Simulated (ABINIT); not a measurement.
# MgO (P6_3/mmc): bands and cutoff in G0W0 with ABINIT, part 2 of 2

Wanted: a converged G0W0 gap of MgO (P6_3/mmc), or an estimate of the limit.

ABINIT 10.8.3; PBEsol and many-body steps on it, plane waves. Known limits of the many-body steps: not at the basis limit; coarse k mesh.

So far. Step 3 (Screening, 3×3×4 mesh, 155 bands, screening to 149.7 eV): Local fields lower ε∞ by 7 %. On a Γ-centred mesh this coarse the value itself is usually too large, while a short band sum pulls it down. Step 4 (155 bands, 149.7 eV): The gap on the mesh goes from 3.34 eV to 5.43 eV, a correction of +2.09 eV.

## (6) 237 bands, 203.5 eV

This step: G0W0 on PBEsol, plane waves, norm-conserving pseudopotentials.

The input, run.abi:

```
acell 3*1.0 Angstrom
rprim 
  3.486377862706 0.000000000024 0.000000000000
  -1.743188931373 3.019291796283 0.000000000000
  0.000000000000 0.000000000000 4.178041220000
ntypat 2
znucl 12 8
natom 4
typat 1 1 2 2
xred 
  0.666666666667 0.333333333333 0.750000000000
  0.333333333333 0.666666666667 0.250000000000
  0.666666666667 0.333333333333 0.250000000000
  0.333333333333 0.666666666667 0.750000000000
pp_dirpath "pseudos"
pseudos "Mg.upf, O.upf"
ecut 38
ngkpt 3 3 4
nshiftk 1
shiftk 0 0 0
kptopt 1
chksymbreak 0
istwfk *1
occopt 1
irdwfk 1
optdriver 4
nband 237
gwcalctyp 0
ecutsigx 38
symsigma 1
nkptgw 2
kptgw 
  0.0000000000 0.0000000000 0.0000000000
  0.0000000000 0.0000000000 0.5000000000
bdgw 
  14 18
  13 18
ecuteps 7.48
irdscr 1
ppmodel 1
indata_prefix "in"
outdata_prefix "out"
tmpdata_prefix "tmp"
```

Launch:

```bash
$ OMP_NUM_THREADS=1 mpirun -n 4 abinit run.abi > log
```

The program printed:

```text
.Version 10.8.3 of ABINIT. v10.8.2 released Aug 2026.

 Symmetries : space group P6_3/m m c (#194); Bravais hP (primitive hexag.)
[... echo of the input left out ...]
== DATASET  1 ==================================================================
-   mpi_nproc: 4, omp_nthreads: 1 (-1 if OMP is not activated)

--- !DatasetInfo
iteration_state: {dtset: 1, }
dimensions: {natom: 4, nkpt: 9, mband: 237, nsppol: 1, nspinor: 1, nspden: 1, mpw: 3333, }
cutoff_energies: {ecut:  38.0, pawecutdg:  -1.0, }
electrons: {nelect:   3.20000000E+01, charge:   0.00000000E+00, occopt:   1.00000000E+00, tsmear:   1.00000000E-02, }

 SIGMA: Calculation of the GW corrections

 Based on a program developped by R.W. Godby, V. Olevano, G. Onida, and L. Reining.
 Incorporated in ABINIT by V. Olevano, G.-M. Rignanese, and M. Torrent.
.Using double precision arithmetic ; gwpc =  8

[... cell and pseudopotentials left out ...]
--------------------------------------------------------------------------------

 ==== K-mesh for the wavefunctions ====
 Number of points in the irreducible wedge :     9
[... list of points left out ...]
 Together with 24 symmetry operations and time-reversal symmetry
 yields    36 points in the full Brillouin Zone.

 ==== Q-mesh for screening function ====
 Number of points in the irreducible wedge :     9
[... list of points left out ...]
 Together with 24 symmetry operations and time-reversal symmetry
 yields    36 points in the full Brillouin Zone.

 vcoul_init : cutoff-mode = AUXILIARY_FUNCTION
 q-points for optical limit:   1
     1)      0.000010    0.000020    0.000030
 setmesh: FFT mesh size selected  =    36x   36x   48
          total number of points  =        62208

 Number of electrons calculated from density =   32.0000; Expected =   32.0000
[...]
number of omega for Sigma on real axis              0
 max omega for Sigma on real axis  [eV]           0.00
 zcut for avoiding poles [eV]                     0.10

 EPSILON^-1 parameters (SCR file):
 dimension of the eps^-1 matrix on file            279
 dimension of the eps^-1 matrix used               279
 number of plane-waves for wavefunctions          3327
 number of bands                                   237
 number of q-points in IBZ                           9
 number of frequencies                               2
 number of real frequencies                          1
 number of imag frequencies                          1

 matrix elements of self-energy operator (all in [eV])

 Perturbative Calculation

--- !SelfEnergy_ee
iteration_state: {dtset: 1, }
kpoint     : [   0.000,    0.000,    0.000, ]
spin       : 1
KS_gap     :    3.345
QP_gap     :    5.549
Delta_QP_KS:    2.204
data: !SigmaeeData |
     Band     E0 <VxcDFT>   SigX SigC(E0)      Z dSigC/dE  Sig(E)    E-E0       E
       14   2.392 -18.900 -24.456   3.736   0.800  -0.251 -20.355  -1.455   0.936
       15   2.392 -18.900 -24.456   3.736   0.800  -0.251 -20.355  -1.455   0.936
       16   3.190 -19.929 -25.206   3.660   0.801  -0.248 -21.224  -1.296   1.895
[...]
--- !SelfEnergy_ee
iteration_state: {dtset: 1, }
kpoint     : [   0.000,    0.000,    0.500, ]
spin       : 1
KS_gap     :    7.660
QP_gap     :   10.338
Delta_QP_KS:    2.677
data: !SigmaeeData |
     Band     E0 <VxcDFT>   SigX SigC(E0)      Z dSigC/dE  Sig(E)    E-E0       E
[...]
17   9.566 -12.252  -7.506  -3.372   0.848  -0.180 -11.087   1.165  10.731
       18   9.566 -12.252  -7.506  -3.372   0.848  -0.180 -11.087   1.165  10.731

== END DATASET(S) ==============================================================
================================================================================

 -outvars: echo values of variables after computation  --------
           etotal      0.0000000000E+00
            nband         237
             nkpt           9
          spgroup         194
 [... the other variables as echoed above ...]

 Calculation completed.
```

Elapsed: 20 s, on 4 MPI ranks of Arm Neoverse V2, shared host; peak memory 1.2 GiB; 80 s of CPU time.

Numbers from this step:

```
G0W0 gap on the points computed              : 5.549 eV
starting gap on the mesh                     : 3.345 eV
k of the valence top                         : 0, 0, 0
k of the conduction bottom                   : 0, 0, 0
Z at the valence top                         : 0.801
Z at the conduction bottom                   : 0.859
least direct G0W0 gap on the computed points : 5.549 eV
```

Against G0W0 in ABINIT (3×3×4 mesh, 155 bands, screening to 149.7 eV, Godby-Needs plasmon pole), the gap moves by +0.116 eV.

## (7) Screening, 3×3×4 mesh, 353 bands, screening to 269.4 eV

This step: RPA screening on PBEsol, plane waves, norm-conserving pseudopotentials.

Edit run.abi of step 6 so:

```diff
@@ -25,17 +25,8 @@
 irdwfk 1
-optdriver 4
-nband 237
-gwcalctyp 0
-ecutsigx 38
-symsigma 1
-nkptgw 2
-kptgw 
-  0.0000000000 0.0000000000 0.0000000000
-  0.0000000000 0.0000000000 0.5000000000
-bdgw 
-  14 18
-  13 18
-ecuteps 7.48
-irdscr 1
-ppmodel 1
+optdriver 3
+nband 353
+ecuteps 9.9
+inclvkb 2
+awtr 1
+symchi 1
 indata_prefix "in"
```

The program printed:

```text
.Version 10.8.3 of ABINIT. v10.8.2 released Aug 2026.

 Symmetries : space group P6_3/m m c (#194); Bravais hP (primitive hexag.)
[... echo of the input left out ...]
== DATASET  1 ==================================================================
-   mpi_nproc: 4, omp_nthreads: 1 (-1 if OMP is not activated)

--- !DatasetInfo
iteration_state: {dtset: 1, }
dimensions: {natom: 4, nkpt: 9, mband: 353, nsppol: 1, nspinor: 1, nspden: 1, mpw: 3333, }
cutoff_energies: {ecut:  38.0, pawecutdg:  -1.0, }
[...]
--------------------------------------------------------------------------------
[... chi0 elements left out ...]
 For q-point:  0.000010 0.000020 0.000030
  dielectric constant =   2.9845
  dielectric constant without local fields =   3.2326

  Average fulfillment of the sum rule on Im[epsilon] for q-point    1 :     87.82  [%]
[... wings left out ...]
  q-point number  2        q = ( 0.333333, 0.000000, 0.000000) [r.l.u.]
--------------------------------------------------------------------------------
[... chi0 elements left out ...]
  Average fulfillment of the sum rule on Im[epsilon] for q-point    2 :     91.94  [%]

 [... 7 further q-points ...]
```

Elapsed: 2.9 min, on 4 MPI ranks; peak memory 1.7 GiB; 11 min of CPU time.

Numbers from this step:

```yaml
eps_infinity_with_local_fields_on_this_mesh_along_the_program_s_q_direction: 2.985
the_same_without_local_fields: 3.233
plasma_frequency: 31.67 eV
plane_waves_in_the_screening_matrix: 443
```

## (8) 353 bands, 269.4 eV

This step: G0W0 on PBEsol, plane waves, norm-conserving pseudopotentials.

Edit run.abi of step 7 so:

```diff
@@ -25,8 +25,17 @@
 irdwfk 1
-optdriver 3
+optdriver 4
 nband 353
+gwcalctyp 0
+ecutsigx 38
+symsigma 1
+nkptgw 2
+kptgw 
+  0.0000000000 0.0000000000 0.0000000000
+  0.0000000000 0.0000000000 0.5000000000
+bdgw 
+  14 18
+  13 18
 ecuteps 9.9
-inclvkb 2
-awtr 1
-symchi 1
+irdscr 1
+ppmodel 1
 indata_prefix "in"
```

The program printed:

```text
.Version 10.8.3 of ABINIT. v10.8.2 released Aug 2026.

 Symmetries : space group P6_3/m m c (#194); Bravais hP (primitive hexag.)
[... echo of the input left out ...]
== DATASET  1 ==================================================================
-   mpi_nproc: 4, omp_nthreads: 1 (-1 if OMP is not activated)

--- !DatasetInfo
iteration_state: {dtset: 1, }
dimensions: {natom: 4, nkpt: 9, mband: 353, nsppol: 1, nspinor: 1, nspden: 1, mpw: 3333, }
cutoff_energies: {ecut:  38.0, pawecutdg:  -1.0, }
[...]
Band     E0 <VxcDFT>   SigX SigC(E0)      Z dSigC/dE  Sig(E)    E-E0       E
[...]
17   9.566 -12.252  -7.506  -3.441   0.847  -0.181 -11.147   1.105  10.671
       18   9.566 -12.252  -7.506  -3.441   0.847  -0.181 -11.147   1.105  10.671

== END DATASET(S) ==============================================================
================================================================================

 -outvars: echo values of variables after computation  --------
           etotal      0.0000000000E+00
            nband         353
             nkpt           9
          spgroup         194
 [... the other variables as echoed above ...]

 Calculation completed.
```

The job ended after 67 s (4 MPI ranks; peak memory 1.9 GiB; 4.5 min of CPU time).

This step gave:

* G0W0 gap on the points computed: 5.63 eV
* starting gap on the mesh: 3.345 eV
* k of the valence top: 0, 0, 0
* k of the conduction bottom: 0, 0, 0
* least direct G0W0 gap on the computed points: 5.63 eV

Against G0W0 in ABINIT (3×3×4 mesh, 237 bands, screening to 203.5 eV, Godby-Needs plasmon pole), the gap moves by +0.081 eV.

## (9) Screening, 3×3×4 mesh, 534 bands, screening to 359.2 eV

This step: RPA screening on PBEsol, plane waves, norm-conserving pseudopotentials.

Edit run.abi of step 8 so:

```diff
@@ -25,17 +25,8 @@
 irdwfk 1
-optdriver 4
-nband 353
-gwcalctyp 0
-ecutsigx 38
-symsigma 1
-nkptgw 2
-kptgw 
-  0.0000000000 0.0000000000 0.0000000000
-  0.0000000000 0.0000000000 0.5000000000
-bdgw 
-  14 18
-  13 18
-ecuteps 9.9
-irdscr 1
-ppmodel 1
+optdriver 3
+nband 534
+ecuteps 13.2
+inclvkb 2
+awtr 1
+symchi 1
 indata_prefix "in"
```

The program printed:

```text
.Version 10.8.3 of ABINIT. v10.8.2 released Aug 2026.

 Symmetries : space group P6_3/m m c (#194); Bravais hP (primitive hexag.)
[... echo of the input left out ...]
== DATASET  1 ==================================================================
-   mpi_nproc: 4, omp_nthreads: 1 (-1 if OMP is not activated)

--- !DatasetInfo
iteration_state: {dtset: 1, }
dimensions: {natom: 4, nkpt: 9, mband: 534, nsppol: 1, nspinor: 1, nspden: 1, mpw: 3333, }
cutoff_energies: {ecut:  38.0, pawecutdg:  -1.0, }
[...]
--------------------------------------------------------------------------------
[... chi0 elements left out ...]
 For q-point:  0.000010 0.000020 0.000030
  dielectric constant =   2.9831
  dielectric constant without local fields =   3.2335

  Average fulfillment of the sum rule on Im[epsilon] for q-point    1 :     96.23  [%]
[... wings left out ...]
  q-point number  2        q = ( 0.333333, 0.000000, 0.000000) [r.l.u.]
--------------------------------------------------------------------------------
[... chi0 elements left out ...]
  Average fulfillment of the sum rule on Im[epsilon] for q-point    2 :     99.58  [%]

 [... 7 further q-points ...]
```

Run time: 7.2 min. Hardware: 4 MPI ranks; peak memory 2.6 GiB.

This step gave:

| Quantity | Value |
| --- | --- |
| ε∞ with local fields, on this mesh, along the program's q direction | 2.983 |
| the same without local fields | 3.233 |
| plasma frequency | 31.67 eV |
| plane waves in the screening matrix | 709 |

## (10) 534 bands, 359.2 eV

This step: G0W0 on PBEsol, plane waves, norm-conserving pseudopotentials.

Edit run.abi of step 9 so:

```diff
@@ -25,8 +25,17 @@
 irdwfk 1
-optdriver 3
+optdriver 4
 nband 534
+gwcalctyp 0
+ecutsigx 38
+symsigma 1
+nkptgw 2
+kptgw 
+  0.0000000000 0.0000000000 0.0000000000
+  0.0000000000 0.0000000000 0.5000000000
+bdgw 
+  14 18
+  13 18
 ecuteps 13.2
-inclvkb 2
-awtr 1
-symchi 1
+irdscr 1
+ppmodel 1
 indata_prefix "in"
```

The program printed:

```text
.Version 10.8.3 of ABINIT. v10.8.2 released Aug 2026.

 Symmetries : space group P6_3/m m c (#194); Bravais hP (primitive hexag.)
[... echo of the input left out ...]
== DATASET  1 ==================================================================
-   mpi_nproc: 4, omp_nthreads: 1 (-1 if OMP is not activated)

--- !DatasetInfo
iteration_state: {dtset: 1, }
dimensions: {natom: 4, nkpt: 9, mband: 534, nsppol: 1, nspinor: 1, nspden: 1, mpw: 3333, }
cutoff_energies: {ecut:  38.0, pawecutdg:  -1.0, }
[...]
Band     E0 <VxcDFT>   SigX SigC(E0)      Z dSigC/dE  Sig(E)    E-E0       E
[...]
17   9.566 -12.252  -7.506  -3.504   0.846  -0.182 -11.200   1.052  10.617
       18   9.566 -12.252  -7.506  -3.504   0.846  -0.182 -11.200   1.052  10.618

== END DATASET(S) ==============================================================
================================================================================

 -outvars: echo values of variables after computation  --------
           etotal      0.0000000000E+00
            nband         534
             nkpt           9
          spgroup         194
 [... the other variables as echoed above ...]

 Calculation completed.
```

Elapsed: 4.1 min, on 4 MPI ranks; peak memory 3.3 GiB; 16 min of CPU time.

This step gave:

- G0W0 gap on the points computed: 5.694 eV
- starting gap on the mesh: 3.345 eV
- k of the valence top: 0, 0, 0
- k of the conduction bottom: 0, 0, 0
- least direct G0W0 gap on the computed points: 5.694 eV

Against G0W0 in ABINIT (3×3×4 mesh, 353 bands, screening to 269.4 eV, Godby-Needs plasmon pole), the gap moves by +0.064 eV.

## (11) Screening, 3×3×4 mesh, 785 bands, screening to 466.9 eV

This step: RPA screening on PBEsol, plane waves, norm-conserving pseudopotentials.

Edit run.abi of step 10 so:

```diff
@@ -25,17 +25,8 @@
 irdwfk 1
-optdriver 4
-nband 534
-gwcalctyp 0
-ecutsigx 38
-symsigma 1
-nkptgw 2
-kptgw 
-  0.0000000000 0.0000000000 0.0000000000
-  0.0000000000 0.0000000000 0.5000000000
-bdgw 
-  14 18
-  13 18
-ecuteps 13.2
-irdscr 1
-ppmodel 1
+optdriver 3
+nband 785
+ecuteps 17.16
+inclvkb 2
+awtr 1
+symchi 1
 indata_prefix "in"
```

The program printed:

```text
.Version 10.8.3 of ABINIT. v10.8.2 released Aug 2026.

 Symmetries : space group P6_3/m m c (#194); Bravais hP (primitive hexag.)
[... echo of the input left out ...]
== DATASET  1 ==================================================================
-   mpi_nproc: 4, omp_nthreads: 1 (-1 if OMP is not activated)

--- !DatasetInfo
iteration_state: {dtset: 1, }
dimensions: {natom: 4, nkpt: 9, mband: 785, nsppol: 1, nspinor: 1, nspden: 1, mpw: 3333, }
cutoff_energies: {ecut:  38.0, pawecutdg:  -1.0, }
[...]
--------------------------------------------------------------------------------
[... chi0 elements left out ...]
 For q-point:  0.000010 0.000020 0.000030
  dielectric constant =   2.9825
  dielectric constant without local fields =   3.2338

  Average fulfillment of the sum rule on Im[epsilon] for q-point    1 :    102.66  [%]
[... wings left out ...]
  q-point number  2        q = ( 0.333333, 0.000000, 0.000000) [r.l.u.]
--------------------------------------------------------------------------------
[... chi0 elements left out ...]
  Average fulfillment of the sum rule on Im[epsilon] for q-point    2 :    105.38  [%]

 [... 7 further q-points ...]
```

Wall time 19 min (4 MPI ranks); peak memory 4.3 GiB; 74 min of CPU time.

This step gave:

```
ε∞ with local fields, on this mesh, along the program's q direction : 2.982
the same without local fields                                       : 3.234
plasma frequency                                                    : 31.67 eV
plane waves in the screening matrix                                 : 999
```

## (12) 785 bands, 466.9 eV

This step: G0W0 on PBEsol, plane waves, norm-conserving pseudopotentials.

Edit run.abi of step 11 so:

```diff
@@ -25,8 +25,17 @@
 irdwfk 1
-optdriver 3
+optdriver 4
 nband 785
+gwcalctyp 0
+ecutsigx 38
+symsigma 1
+nkptgw 2
+kptgw 
+  0.0000000000 0.0000000000 0.0000000000
+  0.0000000000 0.0000000000 0.5000000000
+bdgw 
+  14 18
+  13 18
 ecuteps 17.16
-inclvkb 2
-awtr 1
-symchi 1
+irdscr 1
+ppmodel 1
 indata_prefix "in"
```

The program printed:

```text
.Version 10.8.3 of ABINIT. v10.8.2 released Aug 2026.

 Symmetries : space group P6_3/m m c (#194); Bravais hP (primitive hexag.)
[... echo of the input left out ...]
== DATASET  1 ==================================================================
-   mpi_nproc: 4, omp_nthreads: 1 (-1 if OMP is not activated)

--- !DatasetInfo
iteration_state: {dtset: 1, }
dimensions: {natom: 4, nkpt: 9, mband: 785, nsppol: 1, nspinor: 1, nspden: 1, mpw: 3333, }
cutoff_energies: {ecut:  38.0, pawecutdg:  -1.0, }
[...]
Band     E0 <VxcDFT>   SigX SigC(E0)      Z dSigC/dE  Sig(E)    E-E0       E
[...]
17   9.566 -12.252  -7.506  -3.545   0.846  -0.182 -11.236   1.016  10.582
       18   9.566 -12.252  -7.506  -3.545   0.846  -0.182 -11.236   1.016  10.582

== END DATASET(S) ==============================================================
================================================================================

 -outvars: echo values of variables after computation  --------
           etotal      0.0000000000E+00
            nband         785
             nkpt           9
          spgroup         194
 [... the other variables as echoed above ...]

 Calculation completed.
```

Wall time 12 min (4 MPI ranks); peak memory 6.1 GiB.

Numbers from this step:

* G0W0 gap on the points computed: 5.733 eV
* starting gap on the mesh: 3.345 eV
* k of the valence top: 0, 0, 0
* k of the conduction bottom: 0, 0, 0
* least direct G0W0 gap on the computed points: 5.733 eV

Against G0W0 in ABINIT (3×3×4 mesh, 534 bands, screening to 359.2 eV, Godby-Needs plasmon pole), the gap moves by +0.039 eV.

## (13) Side by side

Times are wall times on 4 MPI ranks of Arm Neoverse V2, shared host, good to a factor of about two. A run's time includes the screening step that it read.

```
                run   mesh  bands  screening cutoff (eV)  DFT gap (eV)  gap on the mesh (eV)  direct (eV)  ε∞ used    time
155 bands, 149.7 eV  3×3×4    155                  149.7         3.345                 5.433        5.433     2.99    37 s
237 bands, 203.5 eV  3×3×4    237                  203.5         3.345                 5.549        5.549     2.99    81 s
353 bands, 269.4 eV  3×3×4    353                  269.4         3.345                 5.630        5.630     2.98   4 min
534 bands, 359.2 eV  3×3×4    534                  359.2         3.345                 5.694        5.694     2.98  11 min
785 bands, 466.9 eV  3×3×4    785                  466.9         3.345                 5.733        5.733     2.98  30 min
```

## (14) Outcome

```yaml
155_bands_149p7_ev: 5.433 eV
237_bands_203p5_ev: 5.549 eV
353_bands_269p4_ev: 5.630 eV
534_bands_359p2_ev: 5.694 eV
785_bands_466p9_ev: 5.733 eV
known_limits: not at the basis limit; coarse k mesh
```

In words: From the first rung to the last the gap moves by +0.30 eV for 49 times the time. In the G0W0 runs levels were corrected at 2 k points alone, so a gap called «on the mesh» is the least over those, and an edge elsewhere would be missed. The 3×3×4 mesh is coarse for this cell, which bears on the long-range parts of exchange and screening.

[Paths, hosts, dates, memory and timing lines, banners, echoed tables and standing remarks are left out of the program output.]

[Logs are printed without paths, hosts, clocks, repeated set-up lines and the standing remarks that a program may print on its own settings, such as how far it seeks lower states.]

[Runs of the session that timed out or met a known fault of the program may be left out.]

[Hosts, paths, dates, database ids (printed as entryN), source tags and the programs' standing remarks are cut or masked in the printed files.]

[G0W0 gaps are taken among the corrected bands and points alone; a level outside them can change the order at an edge.]

[Where the unnamed code stands beside ABINIT at settings called matched, ABINIT's density can come from a denser mesh and the files from another edition; pairs whose starting gaps differed by over 0.03 eV were left out, so agreement reads better than it is.]
